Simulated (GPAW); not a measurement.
Two runs on CsI (Fm-3m).

It takes space group Fm-3m (No. 225, cubic). The conventional cell has a = 7.810 Å, b = 7.810 Å, c = 7.810 Å, α = 90.00°, β = 90.00°, γ = 90.00°. Cs has 6 I at 3.91 Å nearest. Nearest to I lie 6 Cs at 3.91 Å. Farther neighbours and most contacts between anions are not listed.

```cif
data_structure
_symmetry_space_group_name_H-M 'P 1'
_symmetry_Int_Tables_number 1
_cell_length_a 5.5226
_cell_length_b 5.5226
_cell_length_c 5.5226
_cell_angle_alpha 60.000
_cell_angle_beta 60.000
_cell_angle_gamma 60.000
_cell_volume 119.10
loop_
_atom_site_label
_atom_site_type_symbol
_atom_site_fract_x
_atom_site_fract_y
_atom_site_fract_z
_atom_site_occupancy
Cs1 Cs 0.00000 0.00000 0.00000 1
I2 I 0.50000 0.50000 0.50000 1
```

The cell and positions are those that the Materials Project relaxed with its own functionals (PBE, PBE+U or r2SCAN), kept fixed. This is not the form that CsI usually takes at ambient conditions. Spin-orbit coupling is left out unless a run names it.

The first (GPAW, one-shot HSE06 on LDA, PAW, 4×4×4 mesh, static) moved the gap on the mesh from 3.54 eV to 4.76 eV.

Q: What gap does the second give (GPAW, G0W0 on LDA, PAW, 4×4×4 mesh, 186 bands, screening to 78 eV, Godby-Needs plasmon pole)?

5.71 eV, that is +0.95 eV from the first. The hybrid holds a fixed share of exchange, while G0W0 computes the screening of this system.

These stock PAW sets were not made for GW; the filled d or f shell of I lies in the frozen core, which bears on start and correction.

In the G0W0 run levels were corrected at 1 k point alone, so a gap called «on the mesh» is the least over those, and an edge elsewhere would be missed.

Wall times in the study that this comes from, which may hold more runs than are used here (GPAW, CsI, 2 atoms, cutoff 450 eV), all on 4 MPI ranks of Arm Neoverse V2, shared host:

| run | level | k-mesh | bands | screening cutoff | frequencies | wall time |
| --- | --- | --- | --- | --- | --- | --- |
| SCF | LDA | 6×6×6 | – | – | – | 5.6 s |
| states at fixed density | LDA | 4×4×4 | 410 | – | – | 36 s |
| G0W0 | LDA | 4×4×4 | 186 | 78 eV | plasmon pole | 51 s |
| hybrid levels | HSE06 on LDA | 4×4×4 | – | – | – | 3 s |

Each time is that of one step. Some steps read the files of earlier runs, which need not all be listed here.

[Paths, hosts, dates, memory and timing lines, banners, echoed tables and standing remarks are left out of the program output.]

[Logs are printed without paths, hosts, clocks, repeated set-up lines and the standing remarks that a program may print on its own settings, such as how far it seeks lower states.]

[Runs of the session that timed out or met a known fault of the program may be left out.]

[Hosts, paths, dates, database ids (printed as entryN), source tags and the programs' standing remarks are cut or masked in the printed files.]
